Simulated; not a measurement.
Computed results, one entry a study.

### Lattice dynamics of HfPbO3 (Pm-3m)

Symmetry: Pm-3m, No. 221, cubic system. Conventional cell: a = 4.119 Å, b = 4.119 Å, c = 4.119 Å, α = 90.00°, β = 90.00°, γ = 90.00°. Nearest to Hf lie 6 O at 2.06 Å. Nearest to Pb lie 12 O at 2.91 Å. Nearest to O lie 2 Hf at 2.06 Å. Farther neighbours and most contacts between anions are not listed.

```xyz
5
Lattice="4.1192 0.0000 0.0000 0.0000 4.1192 0.0000 0.0000 0.0000 4.1192" Properties=species:S:1:pos:R:3 pbc="T T T"
Hf    2.0596    2.0596    2.0596
Pb    0.0000    0.0000    0.0000
O     0.0000    2.0596    2.0596
O     2.0596    0.0000    2.0596
O     2.0596    2.0596    0.0000
```

```
method                                                  : DFT PBEsol, scalar-relativistic, plane waves, PAW; PAW set soft_1
program                                                 : unnamed code
settings of one run                                     : cutoff 420 eV, 12×12×12 k-mesh, fixed occupations, PAW set soft 1
cost                                                    : 1 run, 9.5 min in all on 4 threads of Arm Neoverse V1, shared host (the runs of this entry)
notes                                                   : Spin-orbit coupling is left out, which can matter for the heavy elements here. The PAW files were made for PBE and serve the other functionals too. With the macroscopic field of the longitudinal modes the top of the zone-centre spectrum lies at 680 cm⁻¹, against 569 cm⁻¹ without it. These are harmonic frequencies at zero temperature: anharmonic shifts, linewidths and thermal expansion are left out.
space group (within 0.01 Å)                             : Pm-3m
volume per atom                                         : 14.0 Å³
gap on the k-mesh                                       : 2.38 eV
highest optical mode at the zone centre (no LO-TO term) : 569 cm⁻¹
top of the zone-centre spectrum with the field          : 680 cm⁻¹
lowest optical zone-centre mode                         : -119 cm⁻¹
mean high-frequency dielectric constant                 : 6.76
largest Born charge (third of the trace)                : 5.71 e
imaginary modes at Γ (the only wavevector solved)       : yes
```

A zone-centre mode is imaginary (119.1i cm⁻¹), so this structure is not a minimum of the energy. Without the field, the optical modes at Γ span -119 to 569 cm⁻¹ (negative means imaginary).

[Logs are printed without paths, hosts, clocks, repeated set-up lines and the standing remarks that a program may print on its own settings, such as how far it seeks lower states.]

[Hosts, paths, dates, database ids (printed as entryN), source tags and the programs' standing remarks are cut or masked in the printed files.]
